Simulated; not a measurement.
**The (111) face of bcc Ba (12-atom slab): surface electronic structure**

Aim: the bands that angle-resolved photoemission would see on the (111) face of bcc Ba (12-atom slab), and the vacuum level. Spin–orbit coupling is left out of the bands unless a step names it.

Calculated with an electronic-structure code; DFT, PBEsol, plane-wave PAW, default files, scalar-relativistic.

This is a report of a sequence of runs, with most program output left out.

The database entry behind the starting cell differs from later determinations by our own check (0.1 to 0.3 % short, probably kX units), so it need not match the best structure at ambient conditions.

## 1. Set-up

It takes space group Im-3m (No. 229, cubic). Conventional cell: a = 5.013 Å, b = 5.013 Å, c = 5.013 Å, α = 90.00°, β = 90.00°, γ = 90.00°. Ba has 8 Ba at 4.34 Å nearest.

## 2. The crystal that the slab is cut from

The crystal itself, as given and without relaxation, is the reference for what the surface changes.

File input.yaml:

```yaml
crystal:
  lattice:
    - [-2.5065, 2.5065, 2.5065]
    - [2.5065, -2.5065, 2.5065]
    - [2.5065, 2.5065, -2.5065]
  atoms:
    - { symbol: Ba, position: [0.0, 0.0, 0.0] }
kpoints:
  mp_grid: { grid: [6, 6, 6] }
scf:
  occupations: { method: fermi_dirac, width: 0.05 }
  n_extra_bands: 4
hamiltonian:
  xc: pbesol
  pseudopotentials: { kind: paw }
output:
  forces: true
  stress: true
```

On the command line:

```
> dft run input.yaml --threads 4 --pin off --max-ram 12288MiB --backend cpu --events-out ev --progress --plain --runs-dir out
```

Elapsed: 0.41 s, on 4 threads of Arm Neoverse V1, shared host; peak memory 0.29 GiB; 0.95 s of CPU time.

Numbers from this step:

| Item | Value |
| --- | --- |
| free energy | -5862.5970 eV |
| energy at zero smearing | -5862.5899 eV |
| smearing term TS | 0.01431 eV |
| Fermi energy | 5.747 eV |
| symmetry operations | 48 |
| pressure | -0.5689 GPa |

The run ends at a pressure of -0.57 GPa.

## 3. Relaxation

System of this step: Ba. The cell holds 12 atoms: 12 Ba. Cell: a = 7.089 Å, b = 7.089 Å, c = 31.918 Å, α = 90.0°, β = 90.0°, γ = 60.0°. It derives from Ba. How the cell was made: stoichiometric; both faces alike. Regions: L1, 1 atom (1 Ba); L2, 1 atom (1 Ba); L3, 1 atom (1 Ba); mid, 2 atoms (2 Ba); rest, 7 atoms (7 Ba). Vacuum lies along c.

The cut or typed positions aren't at rest, and spectra shift with geometry, so the relaxation comes first. 4 atoms are held to stand for the bulk.

File input.yaml:

```yaml
crystal:
  lattice:
    - [7.0894525882, 0.0, 0.0]
    - [3.5447262941, 6.1396460403, 0.0]
    - [0.0, 0.0, 31.918412947]
  atoms:
    - { symbol: Ba, position: [0.0, 0.0, 0.749360972] }
    - { symbol: Ba, position: [0.333333333, 0.333333333, 0.704022613] }
    - { symbol: Ba, position: [0.666666667, 0.666666667, 0.658684255] }
    - { symbol: Ba, position: [0.0, 0.0, 0.613345896] }
    - { symbol: Ba, position: [0.333333333, 0.333333333, 0.568007538] }
    - { symbol: Ba, position: [0.666666667, 0.666666667, 0.522669179] }
    - { symbol: Ba, position: [0.0, 0.0, 0.477330821] }
    - { symbol: Ba, position: [0.333333333, 0.333333333, 0.431992462] }
    - { symbol: Ba, position: [0.666666667, 0.666666667, 0.386654104] }
    - { symbol: Ba, position: [0.0, 0.0, 0.341315745] }
    - { symbol: Ba, position: [0.333333333, 0.333333333, 0.295977387] }
    - { symbol: Ba, position: [0.666666667, 0.666666667, 0.250639028] }
kpoints:
  mp_grid: { grid: [6, 6, 1] }
scf:
  occupations: { method: fermi_dirac, width: 0.05 }
  n_extra_bands: 11
hamiltonian:
  xc: pbesol
  pseudopotentials: { kind: paw }
output:
  forces: true
  write_potential: true
  volumetric_format: []
relax:
  f_tol: 0.03
  max_steps: 45
  constraints: [{ sites: [4, 5, 6, 7] }]
```

Elapsed: 62 s, on 4 threads; peak memory 2.8 GiB; 4.1 min of CPU time.

Step by step:

| step | energy less that of the first step (eV) | largest force component (eV/Å) |
| --- | --- | --- |
| 1 | 0.0000 | 0.3031 |
| 2 | -0.0803 | 0.1994 |
| 3 | -0.1367 | 0.0311 |
| 4 | -0.1373 | 0.0069 |

Forces are held to the 12 operations that the run works with; a distortion that breaks them can't arise in this run.

The atoms that moved most (Å):

| atom | dx | dy | dz | length |
| --- | --- | --- | --- | --- |
| Ba2 | 0.000 | 0.000 | -0.333 | 0.333 |
| Ba11 | 0.000 | 0.000 | 0.333 | 0.333 |
| Ba12 | 0.000 | 0.000 | 0.185 | 0.185 |
| Ba1 | 0.000 | 0.000 | -0.185 | 0.185 |
| Ba3 | 0.000 | 0.000 | 0.064 | 0.064 |
| Ba10 | 0.000 | 0.000 | -0.064 | 0.064 |
| Ba9 | 0.000 | 0.000 | 0.011 | 0.011 |
| Ba4 | 0.000 | 0.000 | -0.011 | 0.011 |

Numbers from this step:

- free energy: -70348.8924 eV
- energy at zero smearing: -70348.8244 eV
- smearing term TS: 0.1359 eV
- Fermi energy: 2.093 eV
- symmetry operations: 12
- work function, upper face: 2.401 eV
- work function, lower face: 2.401 eV

The relaxation ends 11 meV an atom lower, with a largest force component of 0.0069 eV/Å on the free atoms.

## 4. Bands by layer

The main run: bands along the zone's path, each state's share in the top and middle regions, the DOS and the planar potential.

File input.yaml:

```yaml
crystal:
  lattice:
    - [7.0894525882, 0.0, 0.0]
    - [3.5447262941, 6.1396460403, 0.0]
    - [0.0, 0.0, 31.918412947]
  atoms:
    - { symbol: Ba, position: [0.0, 0.0, 0.743562709] }
    - { symbol: Ba, position: [0.3333333333, 0.3333333333, 0.6935840387] }
    - { symbol: Ba, position: [0.6666666667, 0.6666666667, 0.660675921] }
    - { symbol: Ba, position: [0.0, 0.0, 0.6129983982] }
    - { symbol: Ba, position: [0.3333333333, 0.3333333333, 0.568007538] }
    - { symbol: Ba, position: [0.6666666667, 0.6666666667, 0.522669179] }
    - { symbol: Ba, position: [0.0, 0.0, 0.477330821] }
    - { symbol: Ba, position: [0.3333333333, 0.3333333333, 0.431992462] }
    - { symbol: Ba, position: [0.6666666667, 0.6666666667, 0.3870016018] }
    - { symbol: Ba, position: [0.0, 0.0, 0.339324079] }
    - { symbol: Ba, position: [0.3333333333, 0.3333333333, 0.3064159613] }
    - { symbol: Ba, position: [0.6666666667, 0.6666666667, 0.256437291] }
kpoints:
  mp_grid: { grid: [6, 6, 1] }
scf:
  occupations: { method: fermi_dirac, width: 0.05 }
  n_extra_bands: 41
hamiltonian:
  xc: pbesol
  pseudopotentials: { kind: paw }
output:
  forces: true
  write_potential: true
  volumetric_format: []
  efg: { contact_densities: true }
  dos:
    projected: true
    de: 0.05
    e_range: [-30, 12]
    method: { smearing: { sigma: 0.15, scheme: gaussian } }
  eigenstates:
    kpoints:
      - [-0.33333333, 0.33333333, 0.0]
      - [-0.375, 0.3125, 0.0]
      - [-0.41666667, 0.29166667, 0.0]
      - [-0.45833333, 0.27083333, 0.0]
      - [0.5, 0.25, 0.0]
      - [0.45833333, 0.22916667, 0.0]
      # [... 30 more points ...]
      - [-0.375, 0.25, 0.0]
      - [-0.35416667, 0.29166667, 0.0]
    e_range: [-8.0, 4.0]
    unfold:
      supercell_matrix: [[1, 0, 0], [0, 1, 0], [0, 0, 1]]
      layers:
        axis: 3
        edges: [0.131118, 0.32287, 0.433566, 0.566434, 0.677129, 0.868881]
```

Wall time 2.9 min (4 threads); peak memory 5.1 GiB; 11 min of CPU time.

This step gave:

- zero of energy: Fermi level
- share of occupied states in no projected shell: 0.0605 of the occupied states in the window
- DOS at the Fermi level: 17.48 states/eV/cell

A(k,E), total over k along the path and E. Zero: Fermi level.

Ten even steps from '_' (0.0 eV⁻¹) to '@' (19.2 eV⁻¹), each cell a mean:
```
++++++++++++++++**++==--------==++++++====----------==++++++
==========++++**++++++++++++++++++****++++++================
************++++++==============++++++******++++++++++******
@@@@@@@@%%%%##****++++++====++++++**####%%%%%%%%%%%%@@@@@@@@
@@@@@@%%%%%%%%%%%%@@@@@@@@@@@@@@%%%%%%%%%%%%@@@@@@@@@@@@@@@@
========++++++++**######%%######******++++++****++++========
========++++******++++======++++******++==------------======
++++====----::::..................::::----==============++++
::::::::..........______________..........::::--------::::::
______......................................________________
____________..........................______________________
____________________________________________________________
____________________________________________________________
____________________________________________________________
____________________________________________________________
____________________________________________________________
____________________________________________________________
____________________________________________________________
____________________________________________________________
____________________________________________________________
____________________________________________________________
____________________________________________________________
```
Columns: k along the path (Å⁻¹) from 0 to 1.40; rows upwards: E (eV) from -7.7 to 2.76.

A(k,E), top over k along the path and E. Zero: Fermi level.

Ten even steps from '0' (0.01 eV⁻¹) to '9' (3.89 eV⁻¹), each cell a mean:
```
555444445443333444443333334455
444555677788888877766655555444
988877766544444556777777778889
889998776655555667788888999988
998888888999999988778888888899
555556666666776666666666655555
444444444444334444444333333444
444332211111111111223333444444
111111111110100111111122222111
000011111111111111111000000000
000000001111111110000000000000
000000000000000000000000000000
000000000000000000000000000000
000000000000000000000000000000
000000000000000000000000000000
000000000000000000000000000000
000000000000000000000000000000
000000000000000000000000000000
000000000000000000000000000000
000000000000000000000000000000
000000000000000000000000000000
000000000000000000000000000000
```
Columns: k along the path (Å⁻¹) from 0 to 1.40; rows upwards: E (eV) from -7.7 to 2.76.

A(k,E), middle over k along the path and E. Zero: Fermi level.

Values in eV⁻¹, 12 rows by 16 columns, each cell a mean:
```
2.09 1.98 2.09 2.26 2.07 1.37 1.00 1.11 1.60 1.98 1.84 1.63 1.50 1.54 1.88 2.09
2.33 2.30 2.33 2.14 1.87 1.70 1.60 1.64 1.77 2.06 2.40 2.32 2.15 2.16 2.22 2.32
3.99 3.93 3.62 3.48 3.59 3.89 4.18 4.07 3.73 3.48 3.43 3.73 4.02 4.06 4.08 4.00
1.81 1.84 2.14 2.42 2.45 2.31 2.10 2.18 2.39 2.45 2.26 1.84 1.64 1.66 1.73 1.81
1.56 1.49 1.12 0.79 0.62 0.53 0.50 0.51 0.55 0.69 0.93 1.40 1.70 1.71 1.65 1.56
0.17 0.27 0.46 0.51 0.51 0.47 0.45 0.46 0.49 0.52 0.50 0.39 0.22 0.21 0.19 0.17
0.06 0.06 0.07 0.10 0.19 0.31 0.35 0.34 0.26 0.14 0.08 0.06 0.06 0.06 0.06 0.06
0.03 0.03 0.03 0.04 0.04 0.04 0.04 0.04 0.04 0.04 0.03 0.03 0.03 0.03 0.03 0.03
0.02 0.02 0.02 0.02 0.02 0.02 0.02 0.02 0.02 0.02 0.02 0.02 0.02 0.02 0.02 0.02
0.02 0.02 0.02 0.02 0.02 0.02 0.02 0.02 0.02 0.02 0.02 0.02 0.02 0.02 0.02 0.02
0.01 0.01 0.01 0.01 0.01 0.01 0.01 0.01 0.01 0.01 0.01 0.01 0.01 0.01 0.01 0.01
0.01 0.01 0.01 0.01 0.01 0.01 0.01 0.01 0.01 0.01 0.01 0.01 0.01 0.01 0.01 0.01
```
Columns: k along the path (Å⁻¹) from 0 to 1.40; rows upwards: E (eV) from -7.7 to 2.76.

Peaks of A(k,E) at the labelled points: for each region the eleven nearest the zero at most, each over 6 % of that point's highest, and the highest may be left out; weight and spread sum the levels within three half widths or 0.3 eV, so near peaks share levels. Peaks of the spectral function, the first 40 of 62 rows:

| point | weight on | E (eV) | A (1/eV) | weight near the peak | rms spread of levels (eV) |
| --- | --- | --- | --- | --- | --- |
| K | total | -1.12 | 8.892 | 6 | 0.143 |
| K | total | -0.84 | 10.2 | 12 | 0.277 |
| K | total | -0.5 | 13.33 | 9 | 0.179 |
| K | total | 0.92 | 26.39 | 21 | 0.204 |
| K | total | 1.62 | 14.81 | 6 | 0.047 |
| K | total | 2.46 | 12.74 | 10 | 0.2 |
| K | top | -0.84 | 1.864 | 1.985 | 0.246 |
| K | top | -0.48 | 2.564 | 1.726 | 0.181 |
| K | top | 0.18 | 2.367 | 1.673 | 0.159 |
| K | top | 0.5 | 3.265 | 3.92 | 0.283 |
| K | top | 0.9 | 5.05 | 3.544 | 0.2 |
| K | top | 1.62 | 4.824 | 2.209 | 0.047 |
| K | top | 2.12 | 1.863 | 2.085 | 0.346 |
| K | top | 2.46 | 2.44 | 1.832 | 0.201 |
| K | middle | -1.14 | 2.693 | 1.304 | 0.105 |
| K | middle | -0.52 | 3.472 | 1.861 | 0.122 |
| K | middle | 0.68 | 5.312 | 4.222 | 0.176 |
| K | middle | 0.94 | 5.867 | 5.513 | 0.215 |
| K | middle | 2.46 | 2.611 | 2.284 | 0.207 |
| K | middle | 2.64 | 2.558 | 1.857 | 0.145 |
| Γ | total | -2.62 | 2.743 | 2 | 0.171 |
| Γ | total | -2.3 | 2.889 | 2 | 0.171 |
| Γ | total | -1.74 | 2.819 | 1 | 0 |
| Γ | total | -1 | 3.396 | 1 | 0 |
| Γ | total | -0.28 | 10.26 | 8 | 0.231 |
| Γ | total | 0.56 | 23.16 | 19 | 0.222 |
| Γ | total | 1.48 | 8.27 | 6 | 0.274 |
| Γ | total | 2.08 | 14.12 | 10 | 0.201 |
| Γ | top | -2.3 | 0.595 | 0.309 | 0.153 |
| Γ | top | -1.74 | 0.691 | 0.263 | 0 |
| Γ | top | -1.02 | 0.715 | 0.232 | 0 |
| Γ | top | -0.26 | 1.846 | 1.42 | 0.216 |
| Γ | top | 0.6 | 4.534 | 3.916 | 0.236 |
| Γ | top | 0.88 | 3.287 | 3.191 | 0.198 |
| Γ | top | 1.48 | 1.71 | 1.145 | 0.296 |
| Γ | top | 2.1 | 4.569 | 2.582 | 0.148 |
| Γ | middle | -2.64 | 0.861 | 0.415 | 0.109 |
| Γ | middle | -1.74 | 0.823 | 0.324 | 0 |
| Γ | middle | -1 | 0.666 | 0.167 | 0 |
| Γ | middle | -0.44 | 2.291 | 1.038 | 0.079 |

The DOS has structure finer than the step of the table below, so its rows give means over 2 eV, whole bins alone (the curve runs from -30.0 to 2.52 eV). Peaks (eV: height): total -28.8: 50.6, -14.8: 40.2, -13.9: 107, 0.9: 45.6; Ba 5d* 0.9: 44.2; Ba 6s -0.5: 13.8; Ba 6p -1.0: 0.277; Ba 5p -14.8: 40.0, -13.9: 107.

* holds the states left over by the projection beside any projected weight of its own. Table of DOS by E, zero at the Fermi level; means over each step; values in states/eV/cell:

| E (eV) | total | Ba 5d* | Ba 6s | Ba 6p | Ba 5p | Ba 5s |
| --- | --- | --- | --- | --- | --- | --- |
| -28 | 8.64 | 0 | 0.113 | 0 | 5.6e-4 | 8.53 |
| -26 | 0 | 0 | 0 | 0 | 0 | 0 |
| -24 | 0 | 0 | 0 | 0 | 0 | 0 |
| -22 | 0 | 0 | 0 | 0 | 0 | 0 |
| -20 | 0 | 0 | 0 | 0 | 0 | 0 |
| -18 | 0 | 0 | 0 | 0 | 0 | 0 |
| -16 | 0.426 | 0 | 0.00182 | 0 | 0.424 | 0 |
| -14 | 35.6 | 0 | 0.219 | 0 | 35.3 | 0 |
| -12 | 0 | 0 | 0 | 0 | 0 | 0 |
| -10 | 0 | 0 | 0 | 0 | 0 | 0 |
| -8 | 0 | 0 | 0 | 0 | 0 | 0 |
| -6 | 0 | 0 | 0 | 0 | 0 | 0 |
| -4 | 0 | 0 | 3.8e-5 | 0 | 0 | 0 |
| -2 | 3.18 | 0.134 | 2.96 | 0.0858 | 0 | 0 |
| 0 | 25.3 | 19.0 | 6.16 | 0.115 | 0 | 0 |

Simulated valence spectra by photon energy, shown to 13 eV, since a deeper line would dwarf them at some energies; the 100 % can be that line's tail at the edge; this run's widths, added to any smearing of the DOS itself: Gaussian 0.3 eV, Lorentzian 0.1 eV plus 0.03 an eV of depth. Table of intensity by binding energy, zero at the Fermi level; values in % of the maximum within 13 eV:

| binding energy (eV) | 21.2 eV | 60 eV | 1486.7 eV | 5950 eV | 9251.7 eV |
| --- | --- | --- | --- | --- | --- |
| -1.0 | 0.843 | 1.15 | 1.25 | 1.07 | 1.15 |
| -0.5 | 2.74 | 3.04 | 2.60 | 1.87 | 1.99 |
| 0.0 | 60.1 | 57.2 | 39.5 | 20.5 | 20.3 |
| 0.5 | 69.4 | 78.7 | 59.2 | 43.7 | 49.5 |
| 1.0 | 16.5 | 27.2 | 25.5 | 27.1 | 33.4 |
| 1.5 | 3.65 | 10.6 | 11.7 | 14.6 | 18.4 |
| 2.0 | 1.28 | 5.37 | 6.73 | 8.79 | 11.1 |
| 2.5 | 0.535 | 2.29 | 3.43 | 4.37 | 5.39 |
| 3.0 | 0.242 | 0.907 | 1.53 | 1.66 | 1.86 |
| 3.5 | 0.157 | 0.729 | 1.35 | 1.40 | 1.51 |
| 4.0 | 0.114 | 0.697 | 1.38 | 1.42 | 1.50 |
| 4.5 | 0.0866 | 0.706 | 1.47 | 1.50 | 1.58 |
| 5.0 | 0.0683 | 0.739 | 1.58 | 1.62 | 1.69 |
| 5.5 | 0.0553 | 0.791 | 1.74 | 1.77 | 1.84 |
| 6.0 | 0.0457 | 0.862 | 1.92 | 1.96 | 2.03 |
| 6.5 | 0.0384 | 0.952 | 2.16 | 2.19 | 2.26 |
| 7.0 | 0.0327 | 1.07 | 2.44 | 2.48 | 2.55 |
| 7.5 | 0.0282 | 1.21 | 2.80 | 2.83 | 2.90 |
| 8.0 | 0.0246 | 1.39 | 3.24 | 3.27 | 3.35 |
| 8.5 | 0.0216 | 1.62 | 3.82 | 3.84 | 3.92 |
| 9.0 | 0.0192 | 1.92 | 4.57 | 4.59 | 4.67 |
| 9.5 | 0.0171 | 2.32 | 5.58 | 5.59 | 5.67 |
| 10.0 | 0.0154 | 2.86 | 6.98 | 6.99 | 7.07 |
| 10.5 | 0.0139 | 3.65 | 9.02 | 9.01 | 9.09 |
| 11.0 | 0.0126 | 4.82 | 12.1 | 12.1 | 12.2 |
| 11.5 | - | 6.70 | 17.3 | 17.3 | 17.3 |
| 12.0 | - | 10.0 | 26.9 | 26.8 | 26.8 |
| 12.5 | - | 17.0 | 47.9 | 47.7 | 47.8 |

Maxima picked by a test of local sharpness, so broad peaks and shoulders can be missing; peaks within 0.45 eV of a curve's cut are left out. Valence peaks, by row:

| photon energy (eV) | binding energy (eV) | height (% of the maximum within 13 eV) | main shell | its share (%) |
| --- | --- | --- | --- | --- |
| 21.2 | 0.25 | 100 | Ba 5d* | 98.89 |
| 60 | 29.05 | 79.65 | Ba 5s | 99.44 |
| 60 | 14.75 | 326.3 | Ba 5p | 99.89 |
| 60 | 14.1 | 308.2 | Ba 5p | 99.81 |
| 60 | 0.25 | 100 | Ba 5d* | 84.24 |
| 1487 | 28.85 | 260.5 | Ba 5s | 99.67 |
| 1487 | 14 | 935.3 | Ba 5p | 99.89 |
| 1487 | 0.3 | 70.69 | Ba 5d* | 71.94 |
| 5950 | 28.85 | 384.9 | Ba 5s | 99.75 |
| 5950 | 14 | 934.8 | Ba 5p | 99.84 |
| 5950 | 0.4 | 44.78 | Ba 6s | 69.05 |
| 9252 | 28.85 | 500.6 | Ba 5s | 99.78 |
| 9252 | 14 | 933.7 | Ba 5p | 99.8 |
| 9252 | 0.45 | 49.82 | Ba 6s | 83.22 |

From the Fermi level. Table of planar mean, electrostatic potential by z:

z (Å), planar mean, electrostatic potential (eV) and a bar from the least value:
```
        0       2.40 ##############################
        1       2.40 ##############################
        2       2.40 ##############################
        3       2.40 ##############################
        4       2.39 ##############################
        5       2.35 ##############################
        6       2.15 #############################
        7       1.11 ########################
        8      -2.33 ########
        9      -2.63 #######
       10      -4.08 
       11      -3.19 ####
       12      -2.58 #######
       13      -2.83 ######
       14      -2.85 ######
       15      -2.82 ######
       16      -2.84 ######
       17      -2.81 ######
       18      -2.87 ######
       19      -2.80 ######
       20      -2.56 #######
       21      -3.35 ###
       22      -3.92 #
       23      -2.61 #######
       24      -2.14 #########
       25       1.29 #########################
       26       2.18 #############################
       27       2.36 ##############################
       28       2.39 ##############################
       29       2.40 ##############################
       30       2.40 ##############################
       31       2.40 ##############################
```

Sums over each group's atoms; left-over states aren't shared out by site. Site centres, by row:

| group | element | shell | occupied states | centre of occupied part (eV) | centre up to the window's top (eV) |
| --- | --- | --- | --- | --- | --- |
| layer 1 | Ba | 5s | 1.985 | -29.68 | -29.68 |
| layer 1 | Ba | 6s | 1.472 | -1.257 | -0.7684 |
| layer 1 | Ba | 5p | 5.978 | -14.8 | -14.8 |
| layer 1 | Ba | 6p | 0.01521 | -1.012 | -0.552 |
| layer 2 | Ba | 5s | 1.973 | -28.99 | -28.99 |
| layer 2 | Ba | 6s | 1.343 | -1.919 | -1.345 |
| layer 2 | Ba | 5p | 5.959 | -14.16 | -14.16 |
| layer 2 | Ba | 6p | 0.03056 | -0.9406 | -0.6388 |
| layer 3 | Ba | 5s | 1.975 | -28.81 | -28.81 |
| layer 3 | Ba | 6s | 1.426 | -1.75 | -1.365 |
| layer 3 | Ba | 5p | 5.96 | -13.97 | -13.97 |
| layer 3 | Ba | 6p | 0.03202 | -1.05 | -0.8022 |
| middle | Ba | 5s | 3.948 | -28.84 | -28.84 |
| middle | Ba | 6s | 2.871 | -1.799 | -1.465 |
| middle | Ba | 5p | 11.91 | -14 | -14 |
| middle | Ba | 6p | 0.06651 | -1.037 | -0.7722 |
| other layers | Ba | 5s | 13.82 | -28.91 | -28.91 |
| other layers | Ba | 6s | 10.06 | -1.748 | -1.34 |
| other layers | Ba | 5p | 41.72 | -14.07 | -14.07 |
| other layers | Ba | 6p | 0.2193 | -1.033 | -0.7509 |

Window up to 2.5 eV. Shell moments, by row:

| element | shell | occupied states an atom | centre of occupied part (eV) | rms width of occupied part (eV) | centre up to the window's top (eV) | rms width up to the window's top (eV) |
| --- | --- | --- | --- | --- | --- | --- |
| Ba | 5s | 1.975 | -28.96 | 0.3536 | -28.96 | 0.3536 |
| Ba | 6s | 1.431 | -1.728 | 4.177 | -1.311 | 3.969 |
| Ba | 5p | 5.961 | -14.12 | 0.3729 | -14.12 | 0.3729 |
| Ba | 6p | 0.0303 | -1.027 | 0.5508 | -0.7404 | 0.8914 |
| Ba | 5d* | 0.6053 | -0.3636 | 0.2929 | 1.062 | 0.8161 |

(Part 1 of 2 ends here.)

[Logs are printed without paths, hosts, clocks, repeated set-up lines and the standing remarks that a program may print on its own settings, such as how far it seeks lower states.]

[Hosts, paths, dates, database ids (printed as entryN), source tags and the programs' standing remarks are cut or masked in the printed files.]

[Maps of the electrostatic potential energy from the program leave out the sawtooth potential of an applied field or a dipole correction, so their vacuum need not be flat; work functions include it.]
